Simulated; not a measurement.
# The substitutional impurity Na_Sr in SrO (Fm-3m) at charge 0, part 2 of 2

Aim: the structure, spin and electronic states of Na_Sr in SrO (Fm-3m) with charge 0. The model is a cell of 54 host atoms with 1 Sr taken out and 1 Na put in.

Plane-wave PAW DFT, r2SCAN; relaxation and single points of a defect supercell.

So far: Set-up; Relaxation, r2SCAN.

## (3) Levels and charges at this geometry

Level of this step: plane-wave PAW DFT, r2SCAN; single point of a neutral defect supercell on the structure relaxed with r2SCAN; PAW set soft_1.

Defect states can disperse in a cell of this size, so the energy is taken again at a 2×2×2 shifted mesh, on the relaxed structure. This run also reports how far each state near the gap is spread, and the spin density at the nuclei.

The sampling is now a 2×2×2 shifted mesh.

q0_M1.point/input.yaml

```yaml
crystal:
  checkpoint: "../q0_M1.relax.run"
  host: checkpoint
basis:
  ecutwfc: 500
  xc_grid: 2
hamiltonian:
  xc: r2scan
  pseudopotentials: { kind: paw, paw: { folder: soft_1 } }
kpoints:
  mp_grid: { grid: [2, 2, 2], shift: [0.5, 0.5, 0.5] }
magnetization:
  spin_polarized: true
  initial_magnetization: 1
  spin_locking: { lock_magnetization: hard }
scf:
  occupations: { method: fermi_dirac, width: 0.01 }
  max_iter: 60
output:
  forces: true
  eigenvalues: true
  charged_corrections:
    epsilon: 3.86
    static_epsilon: 21.43
    defect_position: [0.5, 0.5, 0.5]
  eigenstates: { localisation: true }
  populations: true
  efg: {}
checkpoint:
  read: "../q0_M1.relax.run"
  write: "../q0_M1.point.run"
  compress: false
  write_wavefunctions: false
  write_every: 100000
```

Started as:

```bash
dft run input.yaml --threads 4 --pin off --max-ram 15073MiB --backend cpu --events-out ev --progress --plain --runs-dir out
```

Numbers of over 12 decimals in the logs are rounded to 6 here.

The log of the run:

```text
[...]
Warning: at least one further symmetry operation maps every atom of the structure, as the run holds it, onto an atom to within 3.78e-5 (fractional), and is not used: no operation is sought that the atoms, as the run holds them, miss by more than 2.00e-5, [...]
[...]
crystal.checkpoint: the structure is that of <dir>, a `relax` run, at its step 8: its result, under r2scan at a charge of 0 e; 54 atoms read, 0 with a starting moment; crystal.structure_sha256 for this input is
Sr: output.efg is read without spin–orbit coupling, which moves field gradients at and beside such atoms by some per cent and up to a factor of two; PAW files take it under magnetization.noncollinear and magnetization.spin_orbit
[...]
Crystal: 54 atoms, lattice volume = 927.516 Å³
Basis set: ecut = 500 eV, 23505 PW (Γ), exchange–correlation on 160×160×160 points (8 copies of the dense FFT grid, shifted against one another)
Bands: 270, of which v1, the nominal top of the filled ones, is band 216 counted from 1 (215 counted from 0)
Symmetry: 1 space group operations
[...]
k-points: 4 of 8 (time reversal used)
[...]
Stability of the state it starts from, as read at its close in the collinear treatment: not read, because the mixer in use, unlike msr1, does not test its closes by its own steps (another_mixer); its run was given moments
Starting moments: Σ|m| = 1 μB on 54 of 54 sites; this step starts from the density that it was given
[...]
SCF iter   1: F=—  HF=-109359.991486 eV  |F-HF|=—  |Δ(HF+E_count)|=         —  Δρ=1.98e-3 (↑2.54e-4 ↓1.98e-3)  dr2=1.64e-2  dr2_τ=2.28e-4  dr2_m=8.20e-3  M=1.000 μB ∫|m|=1.219 μB  β_m=1.20  ethr=3.42e-6  ⟨swp⟩=11.5  Hψ=19843  notcnv=0  defer=55
[...]
spin=Collinear: Kerker preconditioning applied to the charge; magnetization (m = ρ↑ − ρ↓) channel mixes plain (no charge-response kernel on spin).
SCF iter   2: F=—  HF=-109359.997235 eV  |F-HF|=—  |Δ(HF+E_count)|=   5.75e-3  Δρ=1.22e-3 (↑7.13e-4 ↓1.22e-3)  dr2=1.50e-2  dr2_τ=7.20e-5  dr2_m=6.32e-4  M=1.000 μB ∫|m|=1.220 μB  β_m=1.20  ethr=3.42e-6  ⟨swp⟩=3.0  Hψ=4048  notcnv=0  defer=292  κ⁻¹=1.0e0(r=1)
[...]
SCF iter  13: F=-109360.002040 eV  HF=-109360.002040 eV  |F-HF|=1.26e-8  |Δ(HF+E_count)|=   2.86e-8  Δρ=7.20e-7 (↑6.90e-7 ↓7.20e-7)  dr2=8.35e-9  dr2_τ=2.95e-10  dr2_m=1.85e-10  M=1.000 μB ∫|m|=1.217 μB  ethr=6.17e-12  ⟨swp⟩=3.0  Hψ=4552  notcnv=0
SCF 1 converged in 13 iterations: F = -109360.002040 eV  dr2 = 8.35e-9
[...]
this state was not tested for a lower state beside it, because the mixer in use, unlike msr1, does not test its closes by its own steps (another_mixer; see scf.mixing.algorithm and scf.lower_state_search)
SCF converged after 13 iterations
Magnetization: 1.0000 μB (216.0000 up, 215.0000 down)
Absolute magnetization: 1.2149 μB (∫|ρ↑−ρ↓|, with the PAW one-centre terms)
[...]
Per-site moments (μB) at R_I (Å): [(-0.000730514, 1.064092), (0.098549, 1.064695), (-0.000721439, 1.063971), [... 51 left out ...]
Free energy (F): -109360.002040 eV
[...]
Internal energy: -109359.995865 eV  (E = F + TS)
E sigma→0 (E₀):  -109359.998952 eV
Entropy (-TS):   -0.006174 eV (-0.114 meV/atom)
Fermi energy:    7.165192 (↑ 9.261937, ↓ 7.165021) eV
[...]
--- Forces (eV/Å), atoms counted from 1 ---
  atom   1  Sr     0.00675548     0.00034513     0.00692322
  atom   2  O     -0.00009872    -0.00011133     0.00009660
  [... 12 atoms left out ...]
  atom  15  Sr     0.01498207     0.00671098    -0.00004269
  [... 11 atoms left out ...]
  atom  27  Na     0.00009187    -0.00037938     0.00032674
  [... 2 atoms left out ...]
  atom  30  O      0.00803101     0.00422084     0.01728356
  atom  31  Sr     0.00010380     0.00658601     0.01444102
  [... 1 atom left out ...]
  atom  33  Sr     0.00538177    -0.00113116     0.00497545
  atom  34  O      0.00186073    -0.02920812     0.00152892
  [... 1 atom left out ...]
  atom  36  O     -0.01828927    -0.00471675    -0.00802647
  [... 9 atoms left out ...]
  atom  46  O      0.01824942     0.00447769     0.00798371
  [... 1 atom left out ...]
  atom  48  O     -0.00166899     0.02885206    -0.00150470
  [... 3 atoms left out ...]
  atom  52  O     -0.00773878    -0.00458078    -0.01757878
  [... 2 atoms left out ...]
  max |Σ_I F_I| component: 1.13e-2 eV/Å
--- PAW observables at the nuclei: V_zz in 10²¹ V/m², potentials from the cell's mean, atoms counted from 1 ---
  [... 28 lines on atoms farther from the defect left out ...]
  atom  15  Sr V_zz =    -0.623693   η = 0.5648   by run symmetry: allowed
            electrostatic potential = -5510.947932 V   contact ρ = 414135.834390 e/Å³   contact ρ_s (e/Å³): all electrons -0.085246, valence -0.082953
  [... 22 lines on atoms farther from the defect left out ...]
  atom  27  Na V_zz =    -0.069899   η = 0.1608   by run symmetry: allowed
[...]
atom  30  O  V_zz =    +1.803048   η = 0.3373   by run symmetry: allowed
[...]
atom  31  Sr V_zz =    -0.624995   η = 0.5467   by run symmetry: allowed
[...]
atom  33  Sr V_zz =    -0.547047   η = 0.6862   by run symmetry: allowed
[...]
atom  34  O  V_zz =    +1.652614   η = 0.3546   by run symmetry: allowed
[...]
atom  36  O  V_zz =    +1.803445   η = 0.3373   by run symmetry: allowed
[...]
atom  46  O  V_zz =    +1.806013   η = 0.3369   by run symmetry: allowed
[...]
atom  48  O  V_zz =    +1.651846   η = 0.3551   by run symmetry: allowed
[...]
atom  52  O  V_zz =    +1.799637   η = 0.3379   by run symmetry: allowed
[...]
--- Band table (eV; the first three rows and the last of 8) ---
[...]
[... further k-points left out ...]
--- Löwdin populations: 54 sites ---
  site symbol       q [e]    m [muB]
     0     Sr      8.3311    -0.0010
     1      O      7.3290     0.1030
  [... 12 atoms left out ...]
    14     Sr      8.3251    -0.0016
  [... 11 atoms left out ...]
    26     Na      8.3569    -0.0063
  [... 2 atoms left out ...]
    29      O      7.3282     0.0817
    30     Sr      8.3251    -0.0016
  [... 1 atom left out ...]
    32     Sr      8.3247    -0.0018
    33      O      7.3312     0.0753
  [... 1 atom left out ...]
    35      O      7.3282     0.0818
  [... 9 atoms left out ...]
    45      O      7.3282     0.0819
  [... 1 atom left out ...]
    47      O      7.3313     0.0752
  [... 3 atoms left out ...]
    51      O      7.3283     0.0817
  [... 2 atoms left out ...]
  spilling = 0.017548 (of n_electrons = 431.000000)
```

Elapsed: 4.8 min, on 4 threads of Arm Neoverse V2, shared host; peak memory 6.4 GiB.

Under r2SCAN at a 2×2×2 shifted mesh the largest force component on this structure is 0.03 eV/Å.

States next to the filling edge at the first k-point, on the run's own zero (eigenstates.tsv). The participation number counts the atoms that a state is spread over, of 54; bands count from 0.

```
spin  band  energy (eV)  occupation  participation  largest share on  share
down   208        7.062        1.00           28.8               O36   0.05
down   209        7.071        1.00           25.2                O8   0.07
down   210        7.072        1.00           24.7                O6   0.06
down   211        7.104        1.00           24.8               O34   0.08
down   212        7.105        1.00           24.5                O2   0.06
down   213        7.116        0.99           21.9                O8   0.05
down   214        7.208        0.01           23.2               O34   0.08
down   215        7.212        0.01           22.0                O2   0.08
down   216       11.646        0.00           47.3               Sr1   0.03
down   217       11.653        0.00           46.8               Sr3   0.03
down   218       11.655        0.00           47.5              Sr11   0.03
  up   210        7.019        1.00           26.5               O40   0.06
  up   211        7.019        1.00           24.0                O8   0.07
  up   212        7.021        1.00           24.7               O28   0.06
  up   213        7.029        1.00           29.1               O42   0.04
  up   214        7.115        1.00           26.7               O42   0.05
  up   215        7.115        1.00           27.1               O24   0.05
  up   216       11.647        0.00           47.3               Sr1   0.03
  up   217       11.653        0.00           46.8              Sr13   0.03
  up   218       11.655        0.00           47.5              Sr11   0.03
  up   219       12.116        0.00           52.2              Na27   0.04
  up   220       12.158        0.00           47.2              Sr13   0.03
```

Löwdin populations of the atoms near the centre, and their excess over far atoms of the same element, which can also hold differences between inequivalent host sites (the log counts sites from 0):

| atom | distance from the centre (Å) | electrons | excess |
| --- | --- | --- | --- |
| Na27 | 0.00 | 8.357 | - |
| O34 | 2.64 | 7.331 | -0.023 |
| O48 | 2.65 | 7.331 | -0.023 |
| O52 | 2.66 | 7.328 | -0.026 |
| O36 | 2.66 | 7.328 | -0.026 |
| O46 | 2.66 | 7.328 | -0.026 |
| O30 | 2.66 | 7.328 | -0.026 |
| Sr31 | 3.61 | 8.325 | -0.005 |

The largest moments in the atoms' spheres: O2 0.10, O46 0.08, O36 0.08, O30 0.08, O52 0.08, O34 0.07 μB.

Isotropic hyperfine couplings from the contact spin densities (Fermi contact term with core polarisation, no dipolar part), the largest:

```csv
atom,isotope,distance from the centre (Å),contact spin density (e/Å³),A (MHz)
Na27,23Na,0.00,-0.0494,-8.7
O2,17O,7.74,0.0886,-8.0
O46,17O,2.66,0.0668,-6.0
O36,17O,2.66,0.0667,-6.0
O30,17O,2.66,0.0667,-6.0
O52,17O,2.66,0.0666,-6.0
O48,17O,2.65,0.0611,-5.5
O34,17O,2.64,0.0611,-5.5
Sr17,87Sr,5.16,-0.116,3.3
Sr37,87Sr,5.16,-0.116,3.3
```

From the caveats of place-levels on the r2SCAN run of this state at a 2×2×2 shifted mesh, each cut to its opening words:

- charge 0 (1 μB): its alignment with the host at atomic sites is doubtful: the cell is too small to show whether the defect's potential has decayed: take a larger one
- charge 0 (1 μB): flagged: stability check not made

## (4) Results

```json
{"charge": "0", "total moment": "1.00 μB, locked in the input", "energy gained in the first finished relaxation of this state as set up": "0.61 eV, from the randomly displaced start", "largest displacement from the ideal sites": "0.08 Å", "neighbours of Na27": "O 2.65, O 2.65, O 2.66, O 2.66, O 2.66, O 2.66 Å", "move of Na27 off its site": "0.00 Å", "states at the filling edge": "filled in part", "largest moment in an atom's sphere": "0.10 μB on O2"}
```

**Reading.** At charge 0 the cell relaxes by 0.61 eV from its start (a figure that depends in part on that start) in its first finished relaxation; after the last one (r2SCAN) atoms stand up to 0.08 Å from the ideal sites. place-levels (r2SCAN) holds charge 0 at 1 μB, and puts (+1/0) at 0.00 eV (with band filling) and (0/−1) at 0.05 eV above the valence top, with a gap of 3.80 eV. The energy fell by 0.613 eV from the randomly displaced start; against the sites as typed, O36 ends farthest off, by 0.08 Å, once the mean shift is taken out. Under r2SCAN at a 2×2×2 shifted mesh, some levels at the filling edge are filled in part, under a smearing of 0.01 eV. Under r2SCAN the spin or a carrier reads as spread out; as far as it is, those hyperfine couplings shrink as the cell grows and aren't those of a centre alone. Keep in mind: r2SCAN makes the gap too small and tends to spread out bound carriers.

[Logs are printed without paths, hosts, clocks, repeated set-up lines and the standing remarks that a program may print on its own settings, such as how far it seeks lower states.]

[Hosts, paths, dates, database ids (printed as entryN), source tags and the programs' standing remarks are cut or masked in the printed files.]

[A defect's name tells the site on which it was built; relaxed atoms can leave that site.]

[For some hosts the program warned that the k-mesh of the response run may be too coarse for force constants and the static dielectric constant; such warnings are not shown here.]
